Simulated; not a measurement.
# A scaling study of G0W0 on LaWN3 (R3m), part 2 of 2

How does the cost of G0W0 grow with the cell? The test case is LaWN3 (R3m).

G0W0 on LDA, plane waves, PAW. Known limits of the many-body steps: not at the basis limit; f levels unsure; no spin-orbit coupling; coarse k mesh.

So far. Step 7 (8 threads, 4×4×4 mesh): Against the run with 4×4×4 mesh, 69 empty bands, screening to 60 eV, the gap moves by +0.000 eV.

## (8) 10 atoms (2×1×1 cells), 2×4×4 mesh

File input.yaml:

```yaml
crystal:
  lattice:
    - [5.7025483454, 3.2923678222, 4.7084161218]
    - [-2.8512741727, 1.6461839111, 2.3542080609]
    - [0.0, -3.2923678223, 2.3542080609]
  atoms:
    - { symbol: La, position: [0.022709, 0.045418, 0.045418] }
    - { symbol: W, position: [0.275407, 0.550814, 0.550814] }
    - { symbol: "N", position: [0.043459, 0.59593, 0.59593] }
    - { symbol: "N", position: [0.297965, 0.59593, 0.086918] }
    - { symbol: "N", position: [0.297965, 0.086918, 0.59593] }
    - { symbol: La, position: [0.522709, 0.045418, 0.045418] }
    - { symbol: W, position: [0.775407, 0.550814, 0.550814] }
    - { symbol: "N", position: [0.543459, 0.59593, 0.59593] }
    - { symbol: "N", position: [0.797965, 0.59593, 0.086918] }
    - { symbol: "N", position: [0.797965, 0.086918, 0.59593] }
kpoints:
  mp_grid: { grid: [2, 4, 4] }
hamiltonian:
  xc: lda
scf:
  occupations: { method: fixed }
gw:
  n_empty_bands: 138
  ecut_chi: 60.0
  qp_bands: [v1, c1]
  qp_kpoints: band_edges
  screening: { model: contour_deformation }
```

Run with:

```console
$ dft run input.yaml --threads 16 --pin off --max-ram 36864MiB --backend cpu --events-out ev --progress --plain --runs-dir out
```

Numbers of over 12 decimals in the logs are rounded to 6 here.

The log of the run:

```text
[...]
Crystal: 10 atoms, lattice volume = 132.600 Å³
Basis set: ecut = 420 eV, 2603 PW (Γ)
Bands: 50, of which v1, the nominal top of the filled ones, is band 40 counted from 1 (39 counted from 0)
Symmetry: 4 space group operations
[...]
k-points: 14 of 32 (time reversal used)
[...]
11    41     15.6584   -15.8267    -4.9748   -22.6308  0.7503    17.5840    17.4877  root
    12    40     12.6854   -20.2000     2.9895   -17.8002  0.7382    13.2694    13.2751  root
    12    41     15.1535   -14.5748    -4.2094   -20.1931  0.7694    16.6024    16.5624  root
    13    40     13.5815   -20.3394     2.7317   -18.3717  0.7413    14.3386    14.3455  root
    13    41     16.3619   -17.3874    -8.0205   -28.1281  0.7015    19.5181    19.0820  root ?
[key lines of the parts left out:]
SCF converged after 8 iterations
Free energy (F): -34666.519432 eV
Fermi energy:    13.778891 eV
```

The job ended after 16 s (16 threads of Arm Neoverse V2, shared host; peak memory 2.4 GiB).

This step gave:

```
bands summed                                 : 178
RPA ε∞ on this mesh (eigenvalues)            : 9.710, 12.40, 12.40
plane waves in the screening matrix          : 151
G0W0 gap on the mesh                         : 1.288 eV
k of the valence top                         : 0, -0.5, -0.5
k of the conduction bottom                   : 0, 0, 0
starting gap on the mesh                     : 0.8917 eV
least direct G0W0 gap on the computed points : 2.125 eV
```

The gap on the mesh goes from 0.89 eV to 1.29 eV, a correction of +0.40 eV. Between the two edge states, bare exchange in place of the xc potential would open the gap by 5.89 eV, and correlation takes back 5.49 eV.

## (9) 20 atoms (2×2×1 cells), 2×2×4 mesh

File input.yaml:

```yaml
crystal:
  lattice:
    - [5.7025483454, 3.2923678222, 4.7084161218]
    - [-5.7025483454, 3.2923678222, 4.7084161218]
    - [0.0, -3.2923678223, 2.3542080609]
  atoms:
    - { symbol: La, position: [0.022709, 0.022709, 0.045418] }
    - { symbol: W, position: [0.275407, 0.275407, 0.550814] }
    - { symbol: "N", position: [0.043459, 0.297965, 0.59593] }
    - { symbol: "N", position: [0.297965, 0.297965, 0.086918] }
    - { symbol: "N", position: [0.297965, 0.043459, 0.59593] }
    - { symbol: La, position: [0.022709, 0.522709, 0.045418] }
    - { symbol: W, position: [0.275407, 0.775407, 0.550814] }
    - { symbol: "N", position: [0.043459, 0.797965, 0.59593] }
    - { symbol: "N", position: [0.297965, 0.797965, 0.086918] }
    - { symbol: "N", position: [0.297965, 0.543459, 0.59593] }
    - { symbol: La, position: [0.522709, 0.022709, 0.045418] }
    - { symbol: W, position: [0.775407, 0.275407, 0.550814] }
    - { symbol: "N", position: [0.543459, 0.297965, 0.59593] }
    - { symbol: "N", position: [0.797965, 0.297965, 0.086918] }
    - { symbol: "N", position: [0.797965, 0.043459, 0.59593] }
    - { symbol: La, position: [0.522709, 0.522709, 0.045418] }
    - { symbol: W, position: [0.775407, 0.775407, 0.550814] }
    - { symbol: "N", position: [0.543459, 0.797965, 0.59593] }
    - { symbol: "N", position: [0.797965, 0.797965, 0.086918] }
    - { symbol: "N", position: [0.797965, 0.543459, 0.59593] }
kpoints:
  mp_grid: { grid: [2, 2, 4] }
hamiltonian:
  xc: lda
scf:
  occupations: { method: fixed }
gw:
  n_empty_bands: 276
  ecut_chi: 60.0
  qp_bands: [v1, c1]
  qp_kpoints: band_edges
  screening: { model: contour_deformation }
```

The log of the run:

```text
[...]
Crystal: 20 atoms, lattice volume = 265.200 Å³
Basis set: ecut = 420 eV, 5181 PW (Γ)
Bands: 100, of which v1, the nominal top of the filled ones, is band 80 counted from 1 (79 counted from 0)
Symmetry: 8 space group operations
[...]
k-points: 9 of 16 (time reversal used)
[...]
3    81     14.6931   -14.7228    -3.4846   -19.5394  0.7692    16.0515    16.0251  root
[...]
6    80     12.7599   -20.7315     3.1584   -18.1761  0.7379    13.3571    13.3630  root
     6    81     15.0504   -14.4828    -3.5929   -19.3151  0.7710    16.3147    16.2898  root
     7    80     12.8933   -19.9232     2.7326   -17.9144  0.7370    13.6095    13.6172  root
     7    81     15.1535   -14.5748    -4.2071   -20.1931  0.7694    16.6028    16.5647  root
[key lines of the parts left out:]
SCF converged after 8 iterations
Free energy (F): -69333.038864 eV
Fermi energy:    13.778890 eV
```

The job ended after 49 s (16 threads; peak memory 5.5 GiB; 11 min of CPU time).

This step gave:

```
bands summed                                 : 356
RPA ε∞ on this mesh (eigenvalues)            : 9.710, 12.40, 12.40
plane waves in the screening matrix          : 293
G0W0 gap on the mesh                         : 1.289 eV
k of the valence top                         : 0, 0, -0.5
k of the conduction bottom                   : 0, 0, 0
starting gap on the mesh                     : 0.8917 eV
least direct G0W0 gap on the computed points : 1.628 eV
```

The gap on the mesh goes from 0.89 eV to 1.29 eV, a correction of +0.40 eV. Between the two edge states, bare exchange in place of the xc potential would open the gap by 5.89 eV, and correlation takes back 5.49 eV.

## (10) 40 atoms (2×2×2 cells), 2×2×2 mesh

File input.yaml:

```yaml
crystal:
  lattice:
    - [5.7025483454, 3.2923678222, 4.7084161218]
    - [-5.7025483454, 3.2923678222, 4.7084161218]
    - [0.0, -6.5847356446, 4.7084161218]
  atoms:
    - { symbol: La, position: [0.022709, 0.022709, 0.022709] }
    - { symbol: W, position: [0.275407, 0.275407, 0.275407] }
    - { symbol: "N", position: [0.043459, 0.297965, 0.297965] }
    - { symbol: "N", position: [0.297965, 0.297965, 0.043459] }
    - { symbol: "N", position: [0.297965, 0.043459, 0.297965] }
    - { symbol: La, position: [0.022709, 0.022709, 0.522709] }
    - { symbol: W, position: [0.275407, 0.275407, 0.775407] }
    - { symbol: "N", position: [0.043459, 0.297965, 0.797965] }
    - { symbol: "N", position: [0.297965, 0.297965, 0.543459] }
    - { symbol: "N", position: [0.297965, 0.043459, 0.797965] }
    - { symbol: La, position: [0.022709, 0.522709, 0.022709] }
    - { symbol: W, position: [0.275407, 0.775407, 0.275407] }
    - { symbol: "N", position: [0.043459, 0.797965, 0.297965] }
    - { symbol: "N", position: [0.297965, 0.797965, 0.043459] }
    - { symbol: "N", position: [0.297965, 0.543459, 0.297965] }
    - { symbol: La, position: [0.022709, 0.522709, 0.522709] }
    - { symbol: W, position: [0.275407, 0.775407, 0.775407] }
    - { symbol: "N", position: [0.043459, 0.797965, 0.797965] }
    - { symbol: "N", position: [0.297965, 0.797965, 0.543459] }
    - { symbol: "N", position: [0.297965, 0.543459, 0.797965] }
    - { symbol: La, position: [0.522709, 0.022709, 0.022709] }
    - { symbol: W, position: [0.775407, 0.275407, 0.275407] }
    - { symbol: "N", position: [0.543459, 0.297965, 0.297965] }
    - { symbol: "N", position: [0.797965, 0.297965, 0.043459] }
    - { symbol: "N", position: [0.797965, 0.043459, 0.297965] }
    - { symbol: La, position: [0.522709, 0.022709, 0.522709] }
    - { symbol: W, position: [0.775407, 0.275407, 0.775407] }
    - { symbol: "N", position: [0.543459, 0.297965, 0.797965] }
    - { symbol: "N", position: [0.797965, 0.297965, 0.543459] }
    - { symbol: "N", position: [0.797965, 0.043459, 0.797965] }
    - { symbol: La, position: [0.522709, 0.522709, 0.022709] }
    - { symbol: W, position: [0.775407, 0.775407, 0.275407] }
    - { symbol: "N", position: [0.543459, 0.797965, 0.297965] }
    - { symbol: "N", position: [0.797965, 0.797965, 0.043459] }
    - { symbol: "N", position: [0.797965, 0.543459, 0.297965] }
    - { symbol: La, position: [0.522709, 0.522709, 0.522709] }
    - { symbol: W, position: [0.775407, 0.775407, 0.775407] }
    - { symbol: "N", position: [0.543459, 0.797965, 0.797965] }
    - { symbol: "N", position: [0.797965, 0.797965, 0.543459] }
    - { symbol: "N", position: [0.797965, 0.543459, 0.797965] }
kpoints:
  mp_grid: { grid: [2, 2, 2] }
hamiltonian:
  xc: lda
scf:
  occupations: { method: fixed }
gw:
  n_empty_bands: 552
  ecut_chi: 60.0
  qp_bands: [v1, c1]
  qp_kpoints: band_edges
  screening: { model: contour_deformation }
```

The log of the run:

```text
[...]
Crystal: 40 atoms, lattice volume = 530.400 Å³
Basis set: ecut = 420 eV, 10383 PW (Γ)
Bands: 200, of which v1, the nominal top of the filled ones, is band 160 counted from 1 (159 counted from 0)
Symmetry: 48 space group operations
[...]
k-points: 4 of 8
[...]
1   160     13.5815   -20.3394     2.7318   -18.3717  0.7413    14.3386    14.3455  root
     1   161     14.6931   -14.7228    -3.4845   -19.5394  0.7692    16.0518    16.0253  root
     2   160     12.7782   -19.9129     3.0381   -17.4326  0.7376    13.3306    13.3360  root
     2   161     15.0504   -14.4828    -3.5928   -19.3151  0.7710    16.3148    16.2899  root
     3   160     12.8933   -19.9232     2.7324   -17.9145  0.7370    13.6092    13.6169  root
     3   161     15.1535   -14.5748    -4.2069   -20.1931  0.7694    16.6031    16.5650  root
[key lines of the parts left out:]
SCF converged after 7 iterations
Free energy (F): -138666.077729 eV
Fermi energy:    13.778888 eV
```

Elapsed: 86 s, on 16 threads; peak memory 7.3 GiB; 20 min of CPU time.

This step gave:

```yaml
bands_summed: 712
rpa_eps_infinity_on_this_mesh_eigenvalues: 9.710, 12.40, 12.40
plane_waves_in_the_screening_matrix: 563
g0w0_gap_on_the_mesh: 1.289 eV
k_of_the_valence_top: 0, 0, 0
k_of_the_conduction_bottom: 0, 0, 0
starting_gap_on_the_mesh: 0.8917 eV
least_direct_g0w0_gap_on_the_computed_points: 1.289 eV
```

The gap on the mesh goes from 0.89 eV to 1.29 eV, a correction of +0.40 eV. Between the two edge states, bare exchange in place of the xc potential would open the gap by 5.89 eV, and correlation takes back 5.49 eV.

## (11) 80 atoms (4×2×2 cells), 1×2×2 mesh

File input.yaml:

```yaml
crystal:
  lattice:
    - [11.4050966908, 6.5847356444, 9.4168322436]
    - [-5.7025483454, 3.2923678222, 4.7084161218]
    - [0.0, -6.5847356446, 4.7084161218]
  atoms:
    - { symbol: La, position: [0.0113545, 0.022709, 0.022709] }
    - { symbol: W, position: [0.1377035, 0.275407, 0.275407] }
    - { symbol: "N", position: [0.0217295, 0.297965, 0.297965] }
    - { symbol: "N", position: [0.1489825, 0.297965, 0.043459] }
    - { symbol: "N", position: [0.1489825, 0.043459, 0.297965] }
    - { symbol: La, position: [0.0113545, 0.022709, 0.522709] }
    - { symbol: W, position: [0.1377035, 0.275407, 0.775407] }
    - { symbol: "N", position: [0.0217295, 0.297965, 0.797965] }
    - { symbol: "N", position: [0.1489825, 0.297965, 0.543459] }
    - { symbol: "N", position: [0.1489825, 0.043459, 0.797965] }
    - { symbol: La, position: [0.0113545, 0.522709, 0.022709] }
    - { symbol: W, position: [0.1377035, 0.775407, 0.275407] }
    - { symbol: "N", position: [0.0217295, 0.797965, 0.297965] }
    - { symbol: "N", position: [0.1489825, 0.797965, 0.043459] }
    - { symbol: "N", position: [0.1489825, 0.543459, 0.297965] }
    - { symbol: La, position: [0.0113545, 0.522709, 0.522709] }
    - { symbol: W, position: [0.1377035, 0.775407, 0.775407] }
    - { symbol: "N", position: [0.0217295, 0.797965, 0.797965] }
    - { symbol: "N", position: [0.1489825, 0.797965, 0.543459] }
    - { symbol: "N", position: [0.1489825, 0.543459, 0.797965] }
    - { symbol: La, position: [0.2613545, 0.022709, 0.022709] }
    - { symbol: W, position: [0.3877035, 0.275407, 0.275407] }
    - { symbol: "N", position: [0.2717295, 0.297965, 0.297965] }
    - { symbol: "N", position: [0.3989825, 0.297965, 0.043459] }
    - { symbol: "N", position: [0.3989825, 0.043459, 0.297965] }
    - { symbol: La, position: [0.2613545, 0.022709, 0.522709] }
    - { symbol: W, position: [0.3877035, 0.275407, 0.775407] }
    - { symbol: "N", position: [0.2717295, 0.297965, 0.797965] }
    - { symbol: "N", position: [0.3989825, 0.297965, 0.543459] }
    - { symbol: "N", position: [0.3989825, 0.043459, 0.797965] }
    - { symbol: La, position: [0.2613545, 0.522709, 0.022709] }
    - { symbol: W, position: [0.3877035, 0.775407, 0.275407] }
    - { symbol: "N", position: [0.2717295, 0.797965, 0.297965] }
    - { symbol: "N", position: [0.3989825, 0.797965, 0.043459] }
    - { symbol: "N", position: [0.3989825, 0.543459, 0.297965] }
    - { symbol: La, position: [0.2613545, 0.522709, 0.522709] }
    - { symbol: W, position: [0.3877035, 0.775407, 0.775407] }
    - { symbol: "N", position: [0.2717295, 0.797965, 0.797965] }
    - { symbol: "N", position: [0.3989825, 0.797965, 0.543459] }
    - { symbol: "N", position: [0.3989825, 0.543459, 0.797965] }
    - { symbol: La, position: [0.5113545, 0.022709, 0.022709] }
    - { symbol: W, position: [0.6377035, 0.275407, 0.275407] }
    - { symbol: "N", position: [0.5217295, 0.297965, 0.297965] }
    - { symbol: "N", position: [0.6489825, 0.297965, 0.043459] }
    - { symbol: "N", position: [0.6489825, 0.043459, 0.297965] }
    - { symbol: La, position: [0.5113545, 0.022709, 0.522709] }
    - { symbol: W, position: [0.6377035, 0.275407, 0.775407] }
    - { symbol: "N", position: [0.5217295, 0.297965, 0.797965] }
    - { symbol: "N", position: [0.6489825, 0.297965, 0.543459] }
    - { symbol: "N", position: [0.6489825, 0.043459, 0.797965] }
    - { symbol: La, position: [0.5113545, 0.522709, 0.022709] }
    - { symbol: W, position: [0.6377035, 0.775407, 0.275407] }
    - { symbol: "N", position: [0.5217295, 0.797965, 0.297965] }
    - { symbol: "N", position: [0.6489825, 0.797965, 0.043459] }
    - { symbol: "N", position: [0.6489825, 0.543459, 0.297965] }
    - { symbol: La, position: [0.5113545, 0.522709, 0.522709] }
    - { symbol: W, position: [0.6377035, 0.775407, 0.775407] }
    - { symbol: "N", position: [0.5217295, 0.797965, 0.797965] }
    - { symbol: "N", position: [0.6489825, 0.797965, 0.543459] }
    - { symbol: "N", position: [0.6489825, 0.543459, 0.797965] }
    - { symbol: La, position: [0.7613545, 0.022709, 0.022709] }
    - { symbol: W, position: [0.8877035, 0.275407, 0.275407] }
    - { symbol: "N", position: [0.7717295, 0.297965, 0.297965] }
    - { symbol: "N", position: [0.8989825, 0.297965, 0.043459] }
    - { symbol: "N", position: [0.8989825, 0.043459, 0.297965] }
    - { symbol: La, position: [0.7613545, 0.022709, 0.522709] }
    - { symbol: W, position: [0.8877035, 0.275407, 0.775407] }
    - { symbol: "N", position: [0.7717295, 0.297965, 0.797965] }
    - { symbol: "N", position: [0.8989825, 0.297965, 0.543459] }
    - { symbol: "N", position: [0.8989825, 0.043459, 0.797965] }
    - { symbol: La, position: [0.7613545, 0.522709, 0.022709] }
    - { symbol: W, position: [0.8877035, 0.775407, 0.275407] }
    - { symbol: "N", position: [0.7717295, 0.797965, 0.297965] }
    - { symbol: "N", position: [0.8989825, 0.797965, 0.043459] }
    - { symbol: "N", position: [0.8989825, 0.543459, 0.297965] }
    - { symbol: La, position: [0.7613545, 0.522709, 0.522709] }
    - { symbol: W, position: [0.8877035, 0.775407, 0.775407] }
    - { symbol: "N", position: [0.7717295, 0.797965, 0.797965] }
    - { symbol: "N", position: [0.8989825, 0.797965, 0.543459] }
    - { symbol: "N", position: [0.8989825, 0.543459, 0.797965] }
kpoints:
  mp_grid: { grid: [1, 2, 2] }
hamiltonian:
  xc: lda
scf:
  occupations: { method: fixed }
gw:
  n_empty_bands: 1104
  ecut_chi: 60.0
  qp_bands: [v1, c1]
  qp_kpoints: band_edges
  screening: { model: contour_deformation }
```

The log of the run:

```text
[...]
Crystal: 80 atoms, lattice volume = 1060.800 Å³
Basis set: ecut = 420 eV, 20757 PW (Γ)
Bands: 400, of which v1, the nominal top of the filled ones, is band 320 counted from 1 (319 counted from 0)
Symmetry: 32 space group operations
[...]
k-points: 3 of 4
[...]
0   320     13.7789   -20.4526     2.6039   -18.6922  0.7414    14.6146    14.6223  root
     0   321     14.6706   -15.0385    -2.8838   -19.1634  0.7678    15.9321    15.9118  root
     1   320     13.5815   -20.3394     2.7318   -18.3717  0.7413    14.3386    14.3456  root
     1   321     14.6932   -14.7228    -3.4845   -19.5394  0.7692    16.0517    16.0253  root
     2   320     12.8933   -19.9232     2.7324   -17.9145  0.7370    13.6093    13.6170  root
     2   321     15.0504   -14.4828    -3.5928   -19.3151  0.7710    16.3148    16.2899  root
[key lines of the parts left out:]
SCF converged after 7 iterations
Free energy (F): -277332.155458 eV
Fermi energy:    13.778888 eV
```

Wall time 8.5 min (16 threads); peak memory 24 GiB.

This step gave:

```
bands summed                                 : 1424
RPA ε∞ on this mesh (eigenvalues)            : 9.710, 12.40, 12.40
plane waves in the screening matrix          : 1125
G0W0 gap on the mesh                         : 1.289 eV
k of the valence top                         : 0, 0, 0
k of the conduction bottom                   : 0, 0, 0
starting gap on the mesh                     : 0.8917 eV
least direct G0W0 gap on the computed points : 1.289 eV
```

The gap on the mesh goes from 0.89 eV to 1.29 eV, a correction of +0.40 eV. Between the two edge states, bare exchange in place of the xc potential would open the gap by 5.89 eV, and correlation takes back 5.49 eV.

## (12) The runs together

A supercell on the folded mesh samples the same points as the primitive cell, so the gap should stay. Times are wall times on shared hardware, named with each run.

```
                   run   mesh  irreducible k  bands  screening plane waves  threads  gap (eV)     time  CPU time  host memory (GiB)
 5 atoms (1×1×1 cells)  4×4×4             13     89                     81       16     1.289    4.2 s      43 s               0.79
           no symmetry  4×4×4             36     89                     81       16     1.289     16 s   2.9 min               0.99
              1 thread  4×4×4             13     89                     81        1     1.289     29 s      29 s               0.34
             2 threads  4×4×4             13     89                     81        2     1.289     16 s      29 s               0.37
             4 threads  4×4×4             13     89                     81        4     1.289    9.1 s      30 s               0.46
             8 threads  4×4×4             13     89                     81        8     1.289    5.9 s      34 s               0.61
10 atoms (2×1×1 cells)  2×4×4             14    178                    151       16     1.288     16 s   3.6 min                2.4
20 atoms (2×2×1 cells)  2×2×4              9    356                    293       16     1.289     49 s    11 min                5.5
40 atoms (2×2×2 cells)  2×2×2              4    712                    563       16     1.289     86 s    20 min                7.3
80 atoms (4×2×2 cells)  1×2×2              3   1424                   1125       16     1.289  8.5 min       2 h                 24
```

## (13) Summary of results

```
5 atoms (1×1×1 cells)  : 4.2 s, gap 1.29 eV
no symmetry            : 16 s, gap 1.29 eV
1 thread               : 29 s, gap 1.29 eV
2 threads              : 16 s, gap 1.29 eV
4 threads              : 9.1 s, gap 1.29 eV
8 threads              : 5.9 s, gap 1.29 eV
10 atoms (2×1×1 cells) : 16 s, gap 1.29 eV
20 atoms (2×2×1 cells) : 49 s, gap 1.29 eV
40 atoms (2×2×2 cells) : 86 s, gap 1.29 eV
80 atoms (4×2×2 cells) : 8.5 min, gap 1.29 eV
```

What this shows: From 5 to 80 atoms the gap stays within 0.001 eV, while the time grows 121-fold. Over the last step it grows as about the power 2.6 of the size; fewer k points offset part of the fourth-power cost of the screening. Without symmetry the mesh holds 36 points in place of 13, the run takes 3.9 times as long and the gap changes by +0.000 eV. Going from 1 to 16 threads speeds the run 6.8-fold, an efficiency of about 42 %. The host was shared, so single times are good to a factor of about two.

[Paths, hosts, dates, memory and timing lines, banners, echoed tables and standing remarks are left out of the program output.]

[Logs are printed without paths, hosts, clocks, repeated set-up lines and the standing remarks that a program may print on its own settings, such as how far it seeks lower states.]

[Runs of the session that timed out or met a known fault of the program may be left out.]

[Cells called generated may have been cut or substituted from an entry of the Crystallography Open Database or the Materials Project.]

[Hosts, paths, dates, database ids (printed as entryN), source tags and the programs' standing remarks are cut or masked in the printed files.]
